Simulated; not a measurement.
## The (100) face of CsCl-type ZnAg (slab Zn3Ag4): surface electronic structure

Wanted: the bands by layer, the work function or ionisation potential, and valence spectra of the (100) face of CsCl-type ZnAg (slab Zn3Ag4). Spin–orbit coupling is left out of the bands unless a step names it.

Program: an electronic-structure code. Level of theory: DFT, LDA, plane-wave PAW, default files, scalar-relativistic. Results are calculated unless marked as measured.

## Step 1: The structure

The structure is cubic, space group Pm-3m (No. 221). The conventional cell has a = 3.156 Å, b = 3.156 Å, c = 3.156 Å, α = 90.00°, β = 90.00°, γ = 90.00°. Nearest to Ag lie 8 Zn at 2.73 Å. Nearest to Zn lie 8 Ag at 2.73 Å. Farther neighbours are not listed.

## Step 2: The crystal that the slab is cut from

The crystal itself, as given and without relaxation, is the reference for what the surface changes.

Input file input.yaml:

```yaml
crystal:
  lattice:
    - [3.156, 0.0, 0.0]
    - [0.0, 3.156, 0.0]
    - [0.0, 0.0, 3.156]
  atoms:
    - { symbol: Ag, position: [0.0, 0.0, 0.0] }
    - { symbol: Zn, position: [0.5, 0.5, 0.5] }
kpoints:
  mp_grid: { grid: [12, 12, 12] }
scf:
  occupations: { method: fermi_dirac, width: 0.05 }
  n_extra_bands: 12
hamiltonian:
  xc: lda
  pseudopotentials: { kind: paw }
output:
  forces: true
  stress: true
  efg: { contact_densities: true }
  dos:
    projected: true
    de: 0.05
    e_range: [-30, 12]
    nscf_kmesh: { grid: [18, 18, 18] }
```

Started as:

```sh
> dft run input.yaml --threads 4 --pin off --max-ram 12288MiB --backend cpu --events-out ev --progress --plain --runs-dir out
```

Numbers of over 12 decimals in the logs are rounded to 6 here.

What it wrote:

```text
scf.n_extra_bands = 12 over 16 filled bands (N_el = 31.0): the run solves 28 bands
Ag: output.efg is read without spin–orbit coupling, which moves field gradients at and beside such atoms by some per cent and up to a factor of two; PAW files take it under magnetization.noncollinear and magnetization.spin_orbit
Engine: dft, aarch64-unknown-linux-gnu
Pseudopotentials: kind: paw
Pseudopotential: Ag, paw, valence charge 19, recommended cutoff 420 eV (normal), Ag.paw
Pseudopotential: Zn, paw, valence charge 12, recommended cutoff 420 eV (normal), Zn.paw
Functional definition: SPW92
  exchange = slater_x
  correlation = pw_c
Crystal: 2 atoms, lattice volume = 31.435 Å³
Basis set: ecut = 420 eV, 619 PW (Γ)
Bands: 28, of which v1, the nominal top of the filled ones, is band 16 counted from 1 (15 counted from 0)
Symmetry: 48 space group operations
Space group: Pm-3m (ITA 221), of the structure as read, at distance tolerance 3.2e-5 Å
k-points: 84 of 1728
Non-local potential: Ag, projectors of the file, l = 0: 3, l = 1: 2, l = 2: 2, l = 3: 1
Non-local potential: Zn, projectors of the file, l = 0: 2, l = 1: 2, l = 2: 3, l = 3: 1
PAW form: soft (Blöchl's): semilocal exchange-correlation on the pseudo side does not see the compensation charge
PAW frozen core: Ag, regenerated for the run's functional, and the local potential with it (the file was generated under x = pbe(κ = 0.804, μ = 0.219515), c = pbe(β = 0.066725))
PAW frozen core: Zn, regenerated for the run's functional, and the local potential with it (the file was generated under x = pbe(κ = 0.804, μ = 0.219515), c = pbe(β = 0.066725))
PAW one-centre angular grid: Ag, 590 points (default); XC on 64 Gauss nodes
PAW one-centre angular grid: Zn, 590 points (default); XC on 64 Gauss nodes
Initial density: superposition of atomic densities (neutral atoms: chi_scale 0, normalization atom), corrected by the library's trained network
Initial wavefunctions: pseudopotential atomic-orbital guess
Functional: x = slater, c = lda
SCF iter   1: F=—  HF=-10704.492077 eV  |F-HF|=—  |Δ(HF+E_count)|=         —  Δρ=1.09e-2  dr2=2.97e-2  ethr=1.77e-3  ⟨swp⟩=5.5  Hψ=9484  notcnv=0  defer=167
preconditioner: auto → none  [metal: Δε(μ)=0.103 eV  Ē_g=20.796 eV  σ=0.050 eV  W_gap=0.39  n_scr=6 (ndim 8)  ℏωp=31.8 eV  f_vac=0.000  D(μ)=0.42/eV (n_scr^D=0)  sad-step TF]
SCF iter   2: F=—  HF=-10704.485116 eV  |F-HF|=—  |Δ(HF+E_count)|=   6.96e-3  Δρ=3.37e-3  dr2=1.94e-3  ethr=9.57e-5  ⟨swp⟩=2.9  Hψ=4638  notcnv=0  defer=477
SCF iter   3: F=—  HF=-10704.484786 eV  |F-HF|=—  |Δ(HF+E_count)|=   3.31e-4  Δρ=2.14e-3  dr2=5.80e-4  ethr=6.26e-6  ⟨swp⟩=2.1  Hψ=2678  notcnv=0  defer=477
SCF iter   4: F=—  HF=-10704.484737 eV  |F-HF|=—  |Δ(HF+E_count)|=   4.83e-5  Δρ=8.29e-4  dr2=1.72e-4  ethr=1.87e-6  ⟨swp⟩=2.0  Hψ=2812  notcnv=0  defer=477
SCF iter   5: F=—  HF=-10704.484672 eV  |F-HF|=—  |Δ(HF+E_count)|=   6.49e-5  Δρ=1.14e-4  dr2=1.63e-6  ethr=5.54e-7  ⟨swp⟩=2.0  Hψ=2675  notcnv=0  defer=477
SCF iter   6: F=—  HF=-10704.484664 eV  |F-HF|=—  |Δ(HF+E_count)|=   8.80e-6  Δρ=1.04e-5  dr2=3.37e-8  ethr=3.23e-10  ⟨swp⟩=7.1  Hψ=11169  notcnv=0
SCF iter   7: F=-10704.484664 eV  HF=-10704.484664 eV  |F-HF|=1.62e-10  |Δ(HF+E_count)|=   6.74e-9  Δρ=7.89e-7  dr2=1.53e-10  ethr=1.09e-10  ⟨swp⟩=1.9  Hψ=5846  notcnv=0
SCF 1 converged in 7 iterations: F = -10704.484664 eV  dr2 = 1.53e-10
  greatest PAW one-centre occupation: 1.003 electrons in one spin orbital (limit 2), on the Ag atom at site 0 (counted from 0), in its partial waves of l = 0
NSCF: frozen V_eff on 220 k-points
SCF converged after 7 iterations
Free energy (F): -10704.484664 eV
Harris-Foulkes:  -10704.484664 eV  (|F-HF|=1.62e-10)
Internal energy: -10704.481062 eV  (E = F + TS)
E sigma→0 (E₀):  -10704.482863 eV
Entropy (-TS):   -0.003601 eV (-1.801 meV/atom)
Fermi energy:    14.600057 eV
--- Per-component energies (eV) ---
  E_band       = -203.686764
  E_kinetic    = 658.562713
  E_local      = -3771.253648  (includes V_loc(G=0)·N_el)
  E_nonlocal   = 700.463895
  E_hartree    = 1652.540010
  E_xc         = -319.742953
  E_vxc        = -288.827100  (∫ρ·V_xc dr)
  E_paw        = -5524.350970  (= ΣΔE_a)
  E_vpaw       = -807.711825  (= ΣTr[D̂ρ^β])
  E_aug_tail   = -0.000118  (compensation charges beyond the density's cutoff)
  E_ewald      = -4102.981941
  E_core_change = 2.281949  (= ΣΔE_core)
  E_smearing   = -0.003601  (= −TS)
  E_closure    = -0.000000  (closes the sum)
  Σ components = -10704.484664   (vs F -10704.484664, Δ=0.00e0)
--- Forces (eV/Å), atoms counted from 1 ---
  atom   1  Ag    -0.00000000     0.00000000    -0.00000000
  atom   2  Zn     0.00000000    -0.00000000    -0.00000000
  max |Σ_I F_I| component: 1.74e-29 eV/Å
--- Stress (GPa, compression-positive) ---
       -8.063094       0.000000       0.000000
        0.000000      -8.063094       0.000000
        0.000000       0.000000      -8.063094
  P = ⅓ Tr σ = -8.0631 GPa (-80.631 kbar)
--- PAW observables at the nuclei: V_zz in 10²¹ V/m², potentials from the cell's mean, atoms counted from 1 ---
  atom   1  Ag V_zz =    +0.000000   η = 0.0000   by run symmetry: forbidden
            electrostatic potential = -7480.612925 V   contact ρ = 944559.421534 e/Å³
  atom   2  Zn V_zz =    -0.000000   η = 0.0000   by run symmetry: forbidden
            electrostatic potential = -3949.739231 V   contact ρ = 165749.143054 e/Å³
--- Band table (eV; the first three rows and the last of 84) ---
  k-point 0: bands = [... 12 lower, 10.3538, 10.3538, 10.3538, 19.8944, 19.8944, 19.8944, 24.7100, 25.7960, ... 8 higher]
  k-point 1: bands = [... 12 lower, 10.2928, 10.2928, 10.3452, 18.9792, 20.0881, 20.0881, 25.0245, 25.7867, ... 8 higher]
  k-point 2: bands = [... 12 lower, 10.1320, 10.1320, 10.3214, 17.2243, 20.6467, 20.6467, 25.2234, 25.7593, ... 8 higher]
  k-point 83: bands = [... 12 lower, 10.7545, 10.7545, 16.1495, 18.7289, 18.7289, 18.7289, 19.3856, 19.3856, ... 8 higher]
```

It took 6.5 s on 4 threads of Arm Neoverse V1, shared host; peak memory 0.42 GiB; 12 s of CPU time.

In the SCF lines HF is the Harris–Foulkes energy and dr2 the Hartree energy of the density residual, in eV; the loop may stop once dr2 is under the threshold and the program's other checks hold. Hψ counts applications of the Hamiltonian.

Numbers from this step:

```yaml
free_energy: -10704.4847 eV
energy_at_zero_smearing: -10704.4829 eV
smearing_term_ts: 0.003601 eV
fermi_energy: 14.60 eV
symmetry_operations: 48
pressure: -8.063 GPa
zero_of_energy: Fermi level
share_of_occupied_states_in_no_projected_shell: 0.0294 of the occupied states in the window
dos_at_the_fermi_level: 0.5013 states/eV/cell
```

The spectra weight each projected shell by its atomic cross section (Dirac–Hartree–Slater) and angular factor, for linear light with the analyser at 0° from the polarisation. Broadening, on top of any smearing of the DOS itself: a Gaussian of 0.45 eV and a Lorentzian of 0.1 eV plus 0.08 times the binding energy (full widths), Fermi edge at 300 K. Curves are cut 10 eV under the photon energy, above any shell that the free atom's threshold puts out of reach, or at the lower edge of the window: 11.1 eV at 21.2 eV, 11.1 eV at 150 eV, 11.1 eV at 1253.6 eV, 11.1 eV at 1486.7 eV and 11.1 eV at 5950 eV. Dipole terms alone, which is rough above 3 keV; no background, satellites or final-state effects.

Share of each shell in the spectrum's area (%), by photon energy:

| shell | 21.2 eV | 150 eV | 1253.6 eV | 1486.7 eV | 5950 eV |
| --- | --- | --- | --- | --- | --- |
| Ag 5s | 0.2 | 0.4 | 1.2 | 1.4 | 10.5 |
| Ag 4d | 75.2 | 2.3 | 62.9 | 65.7 | 65.3 |
| Zn 4s | 0.4 | 0.6 | 1.7 | 2.1 | 12.0 |
| Zn 3d | 23.1 | 96.7 | 34.0 | 30.5 | 11.6 |

At this lattice the functional leaves a pressure of -8.1 GPa, which narrows the bands against the functional's own equilibrium. At the Fermi level the DOS is 0.50 states/eV a cell.

## Step 3: Relaxation

System of this step: Zn3Ag4. The cell holds 7 atoms: 4 Ag and 3 Zn. Its edges and angles: a = 3.156 Å, b = 3.156 Å, c = 25.468 Å, α = 90.0°, β = 90.0°, γ = 90.0°. It derives from ZnAg. How the cell was made: not stoichiometric; both faces alike. Regions: L1, 1 atom (1 Ag); L2, 1 atom (1 Zn); L3, 1 atom (1 Ag); mid, 1 atom (1 Zn); rest, 3 atoms (2 Ag and 1 Zn). Vacuum lies along c.

Levels and vacuum steps follow bond lengths, so the atoms are relaxed first. 3 atoms are held to stand for the bulk.

Input file input.yaml:

```yaml
crystal:
  lattice:
    - [3.156, 0.0, 0.0]
    - [0.0, 3.156, 0.0]
    - [0.0, 0.0, 25.468]
  atoms:
    - { symbol: Ag, position: [1.0, 1.0, 0.68588032] }
    - { symbol: Zn, position: [0.5, 0.5, 0.623920214] }
    - { symbol: Ag, position: [1.0, 1.0, 0.561960107] }
    - { symbol: Zn, position: [0.5, 0.5, 0.5] }
    - { symbol: Ag, position: [1.0, 1.0, 0.438039893] }
    - { symbol: Zn, position: [0.5, 0.5, 0.376079786] }
    - { symbol: Ag, position: [1.0, 1.0, 0.31411968] }
kpoints:
  mp_grid: { grid: [10, 10, 1] }
scf:
  occupations: { method: fermi_dirac, width: 0.05 }
  n_extra_bands: 8
hamiltonian:
  xc: lda
  pseudopotentials: { kind: paw }
output:
  forces: true
  write_potential: true
  volumetric_format: []
relax:
  f_tol: 0.03
  max_steps: 45
  constraints: [{ sites: [2, 3, 4] }]
```

What it wrote:

```text
[...]
Crystal: 7 atoms, lattice volume = 253.670 Å³
Basis set: ecut = 420 eV, 4997 PW (Γ)
Bands: 64, of which v1, the nominal top of the filled ones, is band 56 counted from 1 (55 counted from 0)
Symmetry: 16 space group operations
[...]
k-points: 21 of 100
[...]
SCF iter   1: F=—  HF=-39569.881906 eV  |F-HF|=—  |Δ(HF+E_count)|=         —  Δρ=7.24e-3  dr2=1.24e-1  ethr=1.77e-3  ⟨swp⟩=10.0  Hψ=6311  notcnv=0  defer=11
[...]
SCF iter   6: F=-39569.857237 eV  HF=-39569.857238 eV  |F-HF|=7.88e-7  |Δ(HF+E_count)|=   5.18e-6  Δρ=3.10e-5  dr2=1.91e-6  ethr=2.01e-8  ⟨swp⟩=12.1  Hψ=14125  notcnv=0
SCF 1 converged in 6 iterations: F = -39569.857237 eV  dr2 = 1.91e-6
[...]
relax step   1: F+E_penalty+E_count = -39569.85723693 eV  Δ(F+E_penalty+E_count) = +0.000e0 eV  max|allowed force component| = 7.287e-1 eV/Å  Δτ_max = 0.0000 Å  (6 SCF iters, dr2 threshold 2.25e-5 eV, accepted)
[...]
iter 1 solved again at ethr=1.13e-4 eV; its pass at ethr=3.10e-3 eV (dr2=1.27e-1 eV) is discarded
[...]
SCF iter   6: F=-39570.041209 eV  HF=-39570.041211 eV  |F-HF|=1.98e-6  |Δ(HF+E_count)|=   2.69e-5  Δρ=4.97e-5  dr2=9.15e-6  ethr=2.96e-8  ⟨swp⟩=13.0  Hψ=14452  notcnv=0
SCF 2 converged in 6 iterations: F = -39570.041209 eV  dr2 = 9.15e-6
relax step   2: F+E_penalty+E_count = -39570.04120866 eV  Δ(F+E_penalty+E_count) = -1.840e-1 eV  max|allowed force component| = 2.511e-1 eV/Å  Δτ_max = 0.1971 Å  (6 SCF iters, dr2 threshold 3.32e-5 eV, accepted)
SCF iter   1: F=—  HF=-39570.068025 eV  |F-HF|=—  |Δ(HF+E_count)|=         —  Δρ=3.15e-3  dr2=2.59e-2  ethr=2.32e-4  ⟨swp⟩=5.0  Hψ=3856  notcnv=0  defer=34
[...]
SCF iter   6: F=-39570.058666 eV  HF=-39570.058669 eV  |F-HF|=2.97e-6  |Δ(HF+E_count)|=   9.40e-7  Δρ=3.68e-5  dr2=2.06e-6  ethr=3.52e-9  ⟨swp⟩=12.0  Hψ=14021  notcnv=0
SCF 3 converged in 6 iterations: F = -39570.058666 eV  dr2 = 2.06e-6
relax step   3: F+E_penalty+E_count = -39570.05866566 eV  Δ(F+E_penalty+E_count) = -1.746e-2 eV  max|allowed force component| = 3.272e-2 eV/Å  Δτ_max = 0.0841 Å  (6 SCF iters, dr2 threshold 3.94e-6 eV, accepted)
SCF iter   1: F=—  HF=-39570.059266 eV  |F-HF|=—  |Δ(HF+E_count)|=         —  Δρ=5.31e-4  dr2=6.80e-4  ethr=8.33e-6  ⟨swp⟩=3.3  Hψ=3421  notcnv=0  defer=36
[...]
SCF iter   6: F=-39570.059056 eV  HF=-39570.059056 eV  |F-HF|=3.90e-8  |Δ(HF+E_count)|=   3.14e-7  Δρ=5.01e-6  dr2=8.74e-8  ethr=8.93e-11  ⟨swp⟩=9.0  Hψ=11671  notcnv=0
SCF 4 converged in 6 iterations: F = -39570.059056 eV  dr2 = 8.74e-8
relax step   4: F+E_penalty+E_count = -39570.05905551 eV  Δ(F+E_penalty+E_count) = -3.899e-4 eV  max|allowed force component| = 4.930e-3 eV/Å  Δτ_max = 0.0138 Å  (6 SCF iters, accepted)
NSCF: frozen V_eff on 21 k-points
the band table was solved once a step of the walk had ended and its energy, with any forces and stress, was formed, with the checks that follow a solve (6587 applications of the Hamiltonian). They found nothing against the state; the energy, forces and stress were not computed again (output.eigenvalues in the input reference)
WARN: The output density's exchange-correlation potential varies sharply where the density is thin. Do not read a vacuum level from v_tot or v_xc, or from such a field of the output density. On a cell that repeats whose density bears no net charge and no dipole along the vacuum's axis use v_es (v_loc + v_h of the components); under efield.dipole_correction with no amplitude use v_es + v_field, which holds any externa [...]
SCF converged after 6 iterations
Free energy (F): -39570.059056 eV
[...]
Internal energy: -39570.039390 eV  (E = F + TS)
E sigma→0 (E₀):  -39570.049223 eV
Entropy (-TS):   -0.019665 eV (-2.809 meV/atom)
Fermi energy:    3.952132 eV
[...]
--- Forces (eV/Å), atoms counted from 1 ---
  atom   1  Ag    -0.00000000     0.00000000    -0.00493035
  atom   2  Zn     0.00000000     0.00000000    -0.00224009
  atom   3  Ag    -0.00000000     0.00000000    -0.48176285
  atom   4  Zn    -0.00000000    -0.00000000     0.00000000
  atom   5  Ag     0.00000000     0.00000000     0.48176285
  atom   6  Zn    -0.00000000     0.00000000     0.00224009
  atom   7  Ag     0.00000000     0.00000000     0.00493035
  max |Σ_I F_I| component: 5.81e-17 eV/Å
--- Band table (eV; the first three rows and the last of 21) ---
  k-point 0: bands = [... 52 lower, 0.1036, 0.1040, 1.5345, 2.4624, 4.4474, 6.7711, 8.0721, 8.6369, ... 4 higher]
  k-point 1: bands = [... 52 lower, 0.0595, 0.0618, 1.5855, 2.6311, 4.6471, 6.9353, 8.2468, 8.2894, ... 4 higher]
  k-point 2: bands = [... 52 lower, -0.0356, -0.0351, 1.7441, 3.1093, 5.1702, 6.1058, 7.2139, 7.3762, ... 4 higher]
  k-point 20: bands = [... 52 lower, 2.9412, 4.3618, 4.3618, 5.2655, 5.7983, 5.9036, 6.1712, 6.3021, ... 4 higher]
--- Relaxed structure (4 steps of the walk, 4 accepted, 0 SCFs on fresh bases) ---
  F+E_penalty+E_count = -39570.05905551 eV   max|allowed force component| = 4.930e-3 eV/Å
  atoms:
    - { symbol: Ag, position: [1.0, 1.0, 0.675378] }
    - { symbol: Zn, position: [0.5, 0.5, 0.622436] }
    - { symbol: Ag, position: [1.0, 1.0, 0.561960] }
    - { symbol: Zn, position: [0.5, 0.5, 0.500000] }
    - { symbol: Ag, position: [1.0, 1.0, 0.438040] }
    - { symbol: Zn, position: [0.5, 0.5, 0.377564] }
    - { symbol: Ag, position: [1.0, 1.0, 0.324622] }
```

Elapsed: 18 s, on 4 threads; peak memory 0.8 GiB.

Relaxation path:

| step | energy less that of the first step (eV) | largest force component (eV/Å) |
| --- | --- | --- |
| 1 | 0.0000 | 0.7287 |
| 2 | -0.1840 | 0.2511 |
| 3 | -0.2014 | 0.0327 |
| 4 | -0.2018 | 0.0049 |

Forces are held to the 16 operations that the run works with; a distortion that breaks them can't arise in this run.

The atoms that moved most (Å):

| atom | dx | dy | dz | length |
| --- | --- | --- | --- | --- |
| Ag7 | 0.000 | 0.000 | 0.267 | 0.267 |
| Ag1 | 0.000 | 0.000 | -0.267 | 0.267 |
| Zn6 | 0.000 | 0.000 | 0.038 | 0.038 |
| Zn2 | 0.000 | 0.000 | -0.038 | 0.038 |

Numbers from this step:

```yaml
free_energy: -39570.0591 eV
energy_at_zero_smearing: -39570.0492 eV
smearing_term_ts: 0.01967 eV
fermi_energy: 3.952 eV
symmetry_operations: 16
work_function_upper_face: 4.702 eV
work_function_lower_face: 4.702 eV
```

The relaxation ends 29 meV an atom lower, with a largest force component of 0.0049 eV/Å on the free atoms.

[end of part 1 of 3]

[Logs are printed without paths, hosts, clocks, repeated set-up lines and the standing remarks that a program may print on its own settings, such as how far it seeks lower states.]

[Hosts, paths, dates, database ids (printed as entryN), source tags and the programs' standing remarks are cut or masked in the printed files.]

[Maps of the electrostatic potential energy from the program leave out the sawtooth potential of an applied field or a dipole correction, so their vacuum need not be flat; work functions include it.]
